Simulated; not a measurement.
**Bands by layer and vacuum level of trilayer T-TaS2**

Wanted: the bands by layer, the work function or ionisation potential, and valence spectra of trilayer T-TaS2. The plain 1×1 cell leaves out the charge-density wave that the real sheet forms.

Main program and level: unnamed code; DFT, PBEsol, plane-wave PAW, default files, scalar-relativistic, in the first sound run; inputs show where later runs differ.

Report form: the programs' logs are mostly left out.

### Step 1. Starting point

It takes space group P-3m1 (No. 164, trigonal). The conventional cell has a = 3.350 Å, b = 3.350 Å, c = 5.860 Å, α = 90.00°, β = 90.00°, γ = 120.00°. Nearest to Ta lie 6 S at 2.43 Å. Nearest to S lie 3 Ta at 2.43 Å. Farther neighbours and most contacts between anions are not listed.

### Step 2. The crystal that the slab is cut from

The crystal itself, as given and without relaxation, is the reference for what the surface changes.

Input file input.yaml:

```yaml
crystal:
  lattice:
    - [3.35, 0.0, 0.0]
    - [-1.675, 2.9011851027, 0.0]
    - [0.0, 0.0, 5.86]
  atoms:
    - { symbol: Ta, position: [0.0, 0.0, 0.0] }
    - { symbol: S, position: [0.6666666667, 0.3333333333, 0.75] }
    - { symbol: S, position: [0.3333333333, 0.6666666667, 0.25] }
kpoints:
  mp_grid: { grid: [12, 12, 4] }
scf:
  occupations: { method: fermi_dirac, width: 0.02 }
  n_extra_bands: 4
hamiltonian:
  xc: pbesol
  pseudopotentials: { kind: paw }
output:
  forces: true
  stress: true
```

The run is started by

```sh
dft run input.yaml --threads 4 --pin off --max-ram 12288MiB --backend cpu --events-out ev --progress --plain --runs-dir out
```

The job ended after 1.1 s (4 threads of Arm Neoverse V1, shared host; peak memory 0.37 GiB).

This run has no spin polarisation although its electron count is odd.

Numbers from this step:

```
free energy             : -11579.5083 eV
energy at zero smearing : -11579.5070 eV
smearing term TS        : 0.002647 eV
Fermi energy            : 10.58 eV
symmetry operations     : 12
pressure                : 4.475 GPa
```

The largest force, 0.99 eV/Å, shows that the atoms would still move at this level, mesh and basis. At 4.5 GPa the cell is away from the equilibrium volume of this level: left free, it would expand.

### Step 3. Relaxing the atoms

System of this step: TaS2. The cell holds 9 atoms: 6 S and 3 Ta. Its edges and angles: a = 3.350 Å, b = 3.350 Å, c = 29.650 Å, α = 90.0°, β = 90.0°, γ = 120.0°. It derives from TaS2. How the cell was made: sheets cut from a layered crystal; 3 sheets. Regions: L1, 1 atom (1 S); L2, 1 atom (1 Ta); L3, 1 atom (1 S); mid, 1 atom (1 Ta); rest, 5 atoms (4 S and 1 Ta). Vacuum lies along c.

The cut or typed positions aren't at rest, and spectra shift with geometry, so the relaxation comes first. A dispersion term is on, which sets the spacing of the sheets.

Input file input.yaml:

```yaml
crystal:
  lattice:
    - [3.35, 0.0, 0.0]
    - [-1.675, 2.901185103, 0.0]
    - [0.0, 0.0, 29.65]
  atoms:
    - { symbol: S, position: [0.333333333, 0.666666667, 0.747048904] }
    - { symbol: Ta, position: [0.0, 0.0, 0.697639123], spin: -0.6 }
    - { symbol: S, position: [0.666666667, 0.333333333, 0.648229342] }
    - { symbol: S, position: [0.333333333, 0.666666667, 0.549409781] }
    - { symbol: Ta, position: [0.0, 0.0, 0.5], spin: 0.6 }
    - { symbol: S, position: [0.666666667, 0.333333333, 0.450590219] }
    - { symbol: S, position: [0.333333333, 0.666666667, 0.351770658] }
    - { symbol: Ta, position: [0.0, 0.0, 0.302360877], spin: -0.6 }
    - { symbol: S, position: [0.666666667, 0.333333333, 0.252951096] }
magnetization:
  spin_polarized: true
kpoints:
  mp_grid: { grid: [6, 6, 1] }
scf:
  occupations: { method: fermi_dirac, width: 0.02 }
  n_extra_bands: 9
hamiltonian:
  xc: pbesol
  pseudopotentials: { kind: paw }
  dispersion: d3bj
output:
  forces: true
  write_potential: true
  volumetric_format: []
relax:
  f_tol: 0.03
  max_steps: 45
```

It took 35 s on 4 threads; peak memory 0.8 GiB; 2.3 min of CPU time.

The steps of the relaxation:

```
step  energy less that of the first step (eV)  largest force component (eV/Å)
   1                                   0.0000                          0.9294
   2                                  -0.1807                          0.3732
   3                                  -0.2436                          0.0285
   4                                  -0.2436                          0.0285
   5                                  -0.2469                          0.0356
   6                                  -0.2473                          0.0560
   7                                  -0.2475                          0.0056
   8                                  -0.2475                          0.0056
```

Forces are held to the 12 operations that the run works with; a distortion that breaks them can't arise in this run.

The atoms that moved most (Å):

```csv
atom,dx,dy,dz,length
S7,0.000,0.000,0.407,0.407
S3,0.000,0.000,-0.407,0.407
Ta2,0.000,0.000,-0.357,0.357
Ta8,0.000,0.000,0.357,0.357
S9,0.000,0.000,0.303,0.303
S1,0.000,0.000,-0.303,0.303
S4,0.000,0.000,0.052,0.052
S6,0.000,0.000,-0.052,0.052
```

Numbers from this step:

```
free energy               : -34741.6000 eV
energy at zero smearing   : -34741.5964 eV
smearing term TS          : 0.007233 eV
Fermi energy              : 4.204 eV
work function, upper face : 5.117 eV
work function, lower face : 5.117 eV
```

The relaxation ends 27 meV an atom lower, with a largest force component of 0.0056 eV/Å. No moment survives the cycle: this start ends non-magnetic.

### Step 4. Layer-resolved bands, DOS and potential

This is the main run. States are solved along the surface zone's path and weighed by where they lie along the normal, since photoemission sees the top layers.

Input file input.yaml:

```yaml
crystal:
  lattice:
    - [3.3500000002, 0.0, 0.0]
    - [-1.6750000001, 2.9011851028, 0.0]
    - [0.0, 0.0, 29.65]
  atoms:
    - { symbol: S, position: [0.3333333333, 0.6666666667, 0.7368140301] }
    - { symbol: Ta, position: [0.0, 0.0, 0.6856145868], spin: -0.6 }
    - { symbol: S, position: [0.6666666667, 0.3333333333, 0.6345035085] }
    - { symbol: S, position: [0.3333333333, 0.6666666667, 0.5511527529] }
    - { symbol: Ta, position: [0.0, 0.0, 0.5], spin: 0.6 }
    - { symbol: S, position: [0.6666666667, 0.3333333333, 0.4488472471] }
    - { symbol: S, position: [0.3333333333, 0.6666666667, 0.3654964915] }
    - { symbol: Ta, position: [0.0, 0.0, 0.3143854132], spin: -0.6 }
    - { symbol: S, position: [0.6666666667, 0.3333333333, 0.2631859699] }
magnetization:
  spin_polarized: true
kpoints:
  mp_grid: { grid: [12, 12, 1] }
scf:
  occupations: { method: fermi_dirac, width: 0.02 }
  n_extra_bands: 10
hamiltonian:
  xc: pbesol
  pseudopotentials: { kind: paw }
output:
  forces: true
  write_potential: true
  volumetric_format: []
  efg: { contact_densities: true }
  dos:
    projected: true
    de: 0.05
    e_range: [-30, 12]
    method: { smearing: { sigma: 0.12, scheme: gaussian } }
  eigenstates:
    kpoints:
      - [0.33333333, 0.33333333, 0.0]
      - [0.31666667, 0.31666667, 0.0]
      - [0.3, 0.3, 0.0]
      - [0.28333333, 0.28333333, 0.0]
      - [0.26666667, 0.26666667, 0.0]
      - [0.25, 0.25, 0.0]
      # [... 40 more points ...]
      - [0.36666667, 0.26666667, 0.0]
      - [0.35, 0.3, 0.0]
    e_range: [-8.0, 6.0]
    unfold:
      supercell_matrix: [[1, 0, 0], [0, 1, 0], [0, 0, 1]]
      layers:
        axis: 3
        edges: [0.128279, 0.339941, 0.423244, 0.576756, 0.660058, 0.87172]
```

Wall time 67 s (4 threads); peak memory 1.1 GiB; 4.4 min of CPU time.

This step gave:

```yaml
free_energy: -34738.5695 eV
energy_at_zero_smearing: -34738.5676 eV
smearing_term_ts: 0.003834 eV
fermi_energy: 4.188 eV
zero_of_energy: Fermi level
share_of_occupied_states_in_no_projected_shell: 0.0114 of the occupied states in the window
dos_at_the_fermi_level: 4.478 states/eV/cell
work_function_upper_face: 5.145 eV
work_function_lower_face: 5.145 eV
```

A(k,E), total, spin up over k along the path and E. Zero: Fermi level.

Values in eV⁻¹, 12 rows by 16 columns, each cell a mean:
```
0.5 2.3 3.6 2.6 1.8 1.5 0.6 1.1 1.7 1.1 0.9 2.3 3.6 3.1 1.2 0.4
3.6 2.0 1.1 2.3 2.0 0.8 0.3 0.4 1.2 2.7 4.6 3.6 2.3 2.8 4.7 3.9
4.9 4.0 2.9 2.7 3.3 2.9 2.0 2.6 4.4 3.1 0.8 0.3 0.2 0.3 1.1 4.4
0.4 1.3 2.8 3.2 3.7 5.4 6.6 5.9 2.9 1.0 0.4 0.3 0.2 1.0 2.2 0.6
0.2 0.2 0.3 0.5 0.7 1.8 5.5 3.5 1.5 2.5 2.7 2.3 2.1 2.1 0.4 0.2
0.2 0.3 0.5 1.8 2.9 5.0 2.1 4.0 4.5 3.5 2.8 3.0 3.0 0.8 0.3 0.2
1.1 2.2 2.9 3.0 4.5 2.7 1.3 1.8 3.2 2.7 3.1 2.8 2.9 3.7 2.3 1.2
6.8 5.1 5.5 4.8 3.6 2.9 4.1 3.3 3.6 4.4 4.0 4.0 3.4 4.0 5.4 6.8
2.0 4.4 3.5 3.9 3.3 3.3 2.7 3.2 2.9 3.4 3.4 3.9 4.6 4.5 4.4 2.1
6.4 3.8 4.5 3.5 2.2 1.3 1.1 1.2 1.8 2.7 3.2 2.2 2.2 2.5 3.1 6.2
1.8 2.6 1.5 1.4 1.7 1.4 1.2 1.3 1.6 1.7 2.1 2.5 1.1 1.7 2.8 2.0
0.2 0.2 0.2 0.2 0.2 0.7 1.0 0.9 0.4 0.2 0.2 0.8 2.1 1.6 0.4 0.2
```
Columns: k along the path (Å⁻¹) from 0 to 2.96; rows upwards: E (eV) from -7.7 to 3.49.

A(k,E), total, spin dn over k along the path and E. Zero: Fermi level.

Ten even steps from '0' (0.1 eV⁻¹) to '9' (9.2 eV⁻¹), each cell a mean:
```
001233322221012221000023310000
003444210000000000012454454100
242001321000000011246532345642
642110022210001124642000001256
764333222322122464100000000036
024543445653336410000000000221
000123444469996420000000012200
000000000012421233210000121000
000000000016862101233333310000
000000012366356421111222100000
000001333551014455444443200000
000134235521112423443333431000
224421344211011231122222354432
874346642112221143223222234468
666885334457876446666776667766
114432443332123333322344445421
243234532210000223332222222242
964445322111111122342222233469
455543321100000112233100001244
001000011111111111112310123310
000000000011111100000134431000
000000000000000000000000000000
```
Columns: k along the path (Å⁻¹) from 0 to 2.96; rows upwards: E (eV) from -7.7 to 3.49.

A(k,E), top over k along the path and E. Zero: Fermi level.

Ten even steps from '_' (0.05 eV⁻¹) to '@' (4.87 eV⁻¹), each cell a mean:
```
____..::------::::::..______..::::..________::----..________
__..--++++==::________________________..::==++++++++==..____
::==::..__..--::..________________..::==##**==--==++**##==::
**==::..______::::..__________..::++**++::__________..--**##
##**==--::::::..::--::......::==**==..__________________--**
__::==++++========++++--::--++==..____________________::::..
______..::--========**@@@@@@**--..__________________::::____
____________________..::--::..::----::..__________::..______
____________________..==**++..____..::----::::::::..________
________________..::++==::--++--::........::::::..__________
__________..::::--====______--======------------..__________
______..::--::::====::......::--::::------::::::--::..______
....::--....::==--::....____..::::__......::::::::==----::..
**++--::--++++--::......::......--::::::::::::::::::----++**
++++**##**--::::--==++**####++==--++======++++======******++
....----::::----::----::..::----::::--::------====------....
::--::::--++++--::::..________::::----==--::::::::::::::--::
##++==--==------::..............::----::::........::::--==##
::::----::............________........::::..__________..::::
________________..................______..::..____..::::____
____________________________________________::::::::________
____________________________________________________________
```
Columns: k along the path (Å⁻¹) from 0 to 2.96; rows upwards: E (eV) from -7.7 to 3.49.

A(k,E), middle over k along the path and E. Zero: Fermi level.

Values in eV⁻¹, 12 rows by 16 columns, each cell a mean:
```
0.32 1.50 2.09 1.43 1.10 1.04 0.53 0.78 0.85 0.63 0.64 1.57 2.50 2.14 0.86 0.29
2.34 1.37 0.73 1.39 1.30 0.64 0.22 0.34 0.97 1.74 2.80 2.24 1.41 1.78 2.93 2.45
2.97 2.27 1.75 1.80 2.08 1.73 1.39 1.67 2.54 1.89 0.54 0.19 0.15 0.19 0.75 2.77
0.28 0.92 1.75 1.87 2.20 3.41 4.18 3.77 1.89 0.71 0.25 0.17 0.15 0.67 1.27 0.40
0.11 0.13 0.19 0.29 0.44 1.14 3.45 2.19 0.91 1.48 1.67 1.43 1.36 1.22 0.26 0.11
0.13 0.16 0.31 0.99 1.64 3.06 1.44 2.53 2.66 2.05 1.79 1.81 1.81 0.50 0.17 0.13
0.80 1.40 1.73 1.94 2.82 1.54 0.53 0.89 1.99 1.70 1.68 1.62 1.64 2.11 1.43 0.82
3.80 2.86 3.48 3.04 2.32 1.94 2.73 2.23 2.35 2.88 2.80 2.63 2.18 2.49 3.02 3.80
1.21 2.68 1.97 2.56 2.35 2.07 1.70 1.98 1.98 2.21 1.73 2.21 2.63 2.61 2.71 1.23
3.86 2.26 2.59 1.65 0.84 0.80 0.76 0.77 0.88 1.19 1.97 1.30 1.40 1.54 1.87 3.75
1.33 1.81 1.16 1.09 1.10 0.57 0.36 0.42 0.87 1.18 1.39 1.53 0.64 0.96 1.79 1.41
0.13 0.14 0.11 0.10 0.17 0.55 0.73 0.68 0.31 0.12 0.14 0.61 1.42 1.10 0.30 0.14
```
Columns: k along the path (Å⁻¹) from 0 to 2.96; rows upwards: E (eV) from -7.7 to 3.49.

Peaks of A(k,E) at the labelled points: for each region the eleven nearest the zero at most, each over 6 % of that point's highest, and the highest may be left out; weight and spread sum the levels within three half widths or 0.3 eV, so near peaks share levels. Peaks of the spectral function, the first 40 of 75 rows:

```
point  weight on  E (eV)  A (1/eV)  weight near the peak  rms spread of levels (eV)
    K      total   -5.62     24.34                    18                      0.184
    K      total   -5.34     17.45                    16                      0.155
    K      total   -3.54     21.09                    16                      0.165
    K      total    1.36     22.41                    14                       0.14
    K      total    2.06     10.55                     8                      0.201
    K        top   -5.58     3.275                 3.541                      0.174
    K        top   -5.32     5.453                 3.362                      0.146
    K        top   -3.58     5.221                 3.662                      0.152
    K        top    1.36         6                 4.061                      0.151
    K        top    1.64     4.517                 4.913                      0.264
    K        top    2.04     2.463                 2.352                      0.193
    K     middle   -5.62     8.579                  5.58                      0.165
    K     middle   -3.72     5.121                 4.372                       0.19
    K     middle   -3.46     5.152                 4.475                      0.242
    K     middle   -3.08     2.864                 2.652                      0.178
    K     middle    1.36     7.601                 3.933                      0.079
    K     middle    2.06     4.189                 1.992                      0.128
    Γ      total    -7.1       4.6                     2                          0
    Γ      total   -6.44     4.741                     2                          0
    Γ      total   -5.62      4.71                     2                          0
    Γ      total   -3.94     25.28                    12                      0.027
    Γ      total   -2.44     5.006                     2                          0
    Γ      total   -1.26       7.1                     6                      0.181
    Γ      total   -0.76     19.27                    12                       0.11
    Γ      total     0.1     28.02                    14                      0.058
    Γ      total    0.76     6.737                     4                      0.183
    Γ      total    1.12     5.762                     4                      0.183
    Γ        top    -7.1     0.724                 0.293                          0
    Γ        top   -6.44     1.492                 0.656                          0
    Γ        top   -5.62     1.154                 0.488                          0
    Γ        top   -3.94     6.142                 2.895                      0.023
    Γ        top   -2.44     1.339                 0.553                          0
    Γ        top   -1.28     1.393                 0.879                      0.192
    Γ        top   -0.76     3.901                 2.146                      0.095
    Γ        top    0.08     7.724                 3.849                      0.057
    Γ        top    0.76     1.702                 0.742                       0.16
    Γ     middle    -7.1     1.833                 0.836                          0
    Γ     middle   -5.62     1.721                 0.756                          0
    Γ     middle   -3.92     8.211                 4.556                      0.153
    Γ     middle   -2.44     0.746                 0.234                          0
```

The DOS has structure finer than the step of the table below, so its rows give means over 0.5 eV, whole bins alone (the curve runs from -16.9 to 3.23 eV). Peaks (eV: height): total -12.88: 11.9, -5.38: 8.85, -3.88: 18.0, -2.58: 8.50; S 3p -5.38: 5.92, -4.78: 4.44, -3.88: 11.2, -2.58: 6.61; Ta 5d -3.88: 5.85, 1.62: 4.00, 2.33: 6.31, 2.83: 6.33; S 3s -12.88: 9.93; Ta 6s -14.28: 0.572, -13.97: 0.557, -13.57: 0.531, 2.83: 0.552.

* holds the states left over by the projection beside any projected weight of its own. Table of DOS by E, zero at the Fermi level; means over each step; values in states/eV/cell:

| E (eV) | total | S 3p | Ta 5d | S 3s | Ta 6s | Ta 6p* |
| --- | --- | --- | --- | --- | --- | --- |
| -16.0 | 0 | 0 | 0 | 0 | 0 | 0 |
| -15.5 | 0.00756 | 5.4e-5 | 0 | 0.00435 | 0.00314 | 6.9e-6 |
| -15.0 | 0.553 | 0.00947 | 0.00127 | 0.328 | 0.212 | 0.00147 |
| -14.5 | 1.50 | 0.0518 | 0.0145 | 0.936 | 0.491 | 0.00822 |
| -14.0 | 2.16 | 0.0892 | 0.0871 | 1.49 | 0.477 | 0.0184 |
| -13.5 | 6.33 | 0.170 | 0.872 | 4.80 | 0.432 | 0.0454 |
| -13.0 | 10.4 | 0.219 | 1.39 | 8.45 | 0.260 | 0.0953 |
| -12.5 | 3.02 | 0.0603 | 0.208 | 2.66 | 0.0385 | 0.0375 |
| -12.0 | 0.00120 | 2.6e-5 | 1.5e-5 | 0.00114 | 4.1e-6 | 1.7e-5 |
| -11.5 | 0 | 0 | 0 | 0 | 0 | 0 |
| -11.0 | 0 | 0 | 0 | 0 | 0 | 0 |
| -10.5 | 0 | 0 | 0 | 0 | 0 | 0 |
| -10.0 | 0 | 0 | 0 | 0 | 0 | 0 |
| -9.5 | 0 | 0 | 0 | 0 | 0 | 0 |
| -9.0 | 0 | 0 | 0 | 0 | 0 | 0 |
| -8.5 | 0 | 0 | 0 | 0 | 0 | 0 |
| -8.0 | 0 | 0 | 0 | 0 | 0 | 0 |
| -7.5 | 0.00530 | 0.00322 | 0.00137 | 2.3e-4 | 4.5e-4 | 3.4e-5 |
| -7.0 | 1.35 | 0.812 | 0.344 | 0.0330 | 0.149 | 0.0117 |
| -6.5 | 3.58 | 2.21 | 0.874 | 0.120 | 0.343 | 0.0383 |
| -6.0 | 5.58 | 3.72 | 1.29 | 0.164 | 0.344 | 0.0709 |
| -5.5 | 6.87 | 4.72 | 1.49 | 0.258 | 0.264 | 0.128 |
| -5.0 | 5.49 | 3.72 | 1.28 | 0.204 | 0.172 | 0.110 |
| -4.5 | 5.89 | 3.69 | 1.69 | 0.225 | 0.157 | 0.125 |
| -4.0 | 14.2 | 8.94 | 4.52 | 0.402 | 0.117 | 0.270 |
| -3.5 | 7.83 | 5.18 | 2.11 | 0.316 | 0.0583 | 0.166 |
| -3.0 | 5.92 | 4.64 | 0.917 | 0.178 | 0.0426 | 0.149 |
| -2.5 | 7.43 | 5.83 | 1.18 | 0.184 | 0.0473 | 0.177 |
| -2.0 | 5.01 | 4.15 | 0.672 | 0.0685 | 0.00765 | 0.114 |
| -1.5 | 2.16 | 1.67 | 0.404 | 0.0332 | 0.00638 | 0.0421 |
| -1.0 | 1.79 | 0.869 | 0.818 | 0.0409 | 0.0202 | 0.0435 |
| -0.5 | 2.89 | 0.983 | 1.72 | 0.0630 | 0.0335 | 0.0866 |
| 0.0 | 4.39 | 1.12 | 3.03 | 0.0655 | 0.0388 | 0.139 |
| 0.5 | 3.93 | 1.13 | 2.63 | 0.0303 | 0.0222 | 0.119 |
| 1.0 | 4.14 | 1.37 | 2.58 | 0.0290 | 0.0350 | 0.133 |
| 1.5 | 4.80 | 1.35 | 3.21 | 0.0393 | 0.0492 | 0.160 |
| 2.0 | 4.83 | 1.08 | 3.51 | 0.0323 | 0.0578 | 0.150 |
| 2.5 | 6.30 | 0.821 | 5.03 | 0.0264 | 0.250 | 0.172 |

This run's widths, added to any smearing of the DOS itself: Gaussian 0.3 eV, Lorentzian 0.1 eV plus 0.03 an eV of depth. The intensity by binding energy, zero at the Fermi level; values in % of the maximum within 13 eV:

```csv
binding energy (eV),21.2 eV,40.8 eV,1486.7 eV,5950 eV
-1.0,0.751,0.795,0.810,0.695
-0.5,1.68,1.82,1.74,1.54
0.0,24.5,27.5,24.4,22.9
0.5,32.8,37.3,32.5,29.9
1.0,18.7,20.2,18.6,16.1
1.5,15.9,14.2,15.5,11.0
2.0,28.7,23.8,27.5,17.8
2.5,42.1,36.2,41.6,28.5
3.0,37.2,32.2,37.4,26.3
3.5,58.9,57.2,59.9,47.1
4.0,96.4,96.2,96.5,78.0
4.5,48.1,48.0,48.9,39.7
5.0,39.2,39.1,39.8,31.5
5.5,41.0,39.4,42.3,33.4
6.0,33.9,31.6,35.5,28.8
6.5,22.9,21.8,24.4,20.8
7.0,10.3,9.77,11.1,9.64
7.5,2.46,2.47,2.96,2.56
8.0,1.20,1.32,1.70,1.51
8.5,0.775,0.963,1.37,1.26
9.0,0.558,0.815,1.29,1.23
9.5,0.427,0.774,1.37,1.34
10.0,0.340,0.820,1.60,1.61
10.5,0.278,0.973,2.07,2.13
11.0,0.233,1.32,3.02,3.14
11.5,-,2.15,5.18,5.43
12.0,-,4.81,12.2,12.8
12.5,-,18.4,47.5,49.9
13.0,-,40.0,95.8,101
13.5,-,28.7,69.8,74.4
14.0,-,11.3,32.4,35.9
14.5,-,5.46,17.8,20.6
15.0,-,2.66,8.86,10.4
15.5,-,1.27,3.75,4.25
16.0,-,0.777,2.10,2.32
16.5,-,0.548,1.41,1.54
```

Maxima picked by a test of local sharpness, so broad peaks and shoulders can be missing; peaks within 0.45 eV of a curve's cut are left out. Valence peaks, by row:

| photon energy (eV) | binding energy (eV) | height (% of the maximum within 13 eV) | main shell | its share (%) |
| --- | --- | --- | --- | --- |
| 21.2 | 5.3 | 43.84 | Ta 5d | 59.73 |
| 21.2 | 3.9 | 100 | Ta 5d | 68.07 |
| 21.2 | 2.55 | 42.6 | S 3p | 52.09 |
| 21.2 | 0.25 | 37.47 | Ta 5d | 88.97 |
| 40.8 | 13.1 | 40.66 | S 3s | 50.56 |
| 40.8 | 5.3 | 43.58 | Ta 5d | 75.15 |
| 40.8 | 3.9 | 100 | Ta 5d | 81.95 |
| 40.8 | 2.55 | 36.74 | Ta 5d | 65.6 |
| 40.8 | 0.25 | 42.23 | Ta 5d | 94.35 |
| 1487 | 13.05 | 96.59 | S 3s | 82.33 |
| 1487 | 5.35 | 45.09 | Ta 5d | 55.92 |
| 1487 | 3.9 | 100 | Ta 5d | 66.41 |
| 1487 | 2.55 | 42.12 | Ta 5d | 47.13 |
| 1487 | 0.25 | 37.36 | Ta 5d | 87.21 |
| 5950 | 13.05 | 101.7 | S 3s | 82.38 |
| 5950 | 5.3 | 35.7 | Ta 5d | 69.67 |
| 5950 | 3.9 | 80.71 | Ta 5d | 81.08 |
| 5950 | 2.55 | 28.93 | Ta 5d | 67.67 |
| 5950 | 0.25 | 34.83 | Ta 5d | 92.23 |

(Part 1 of 2 ends here.)

[Logs are printed without paths, hosts, clocks, repeated set-up lines and the standing remarks that a program may print on its own settings, such as how far it seeks lower states.]

[Hosts, paths, dates, database ids (printed as entryN), source tags and the programs' standing remarks are cut or masked in the printed files.]

[Maps of the electrostatic potential energy from the program leave out the sawtooth potential of an applied field or a dipole correction, so their vacuum need not be flat; work functions include it.]
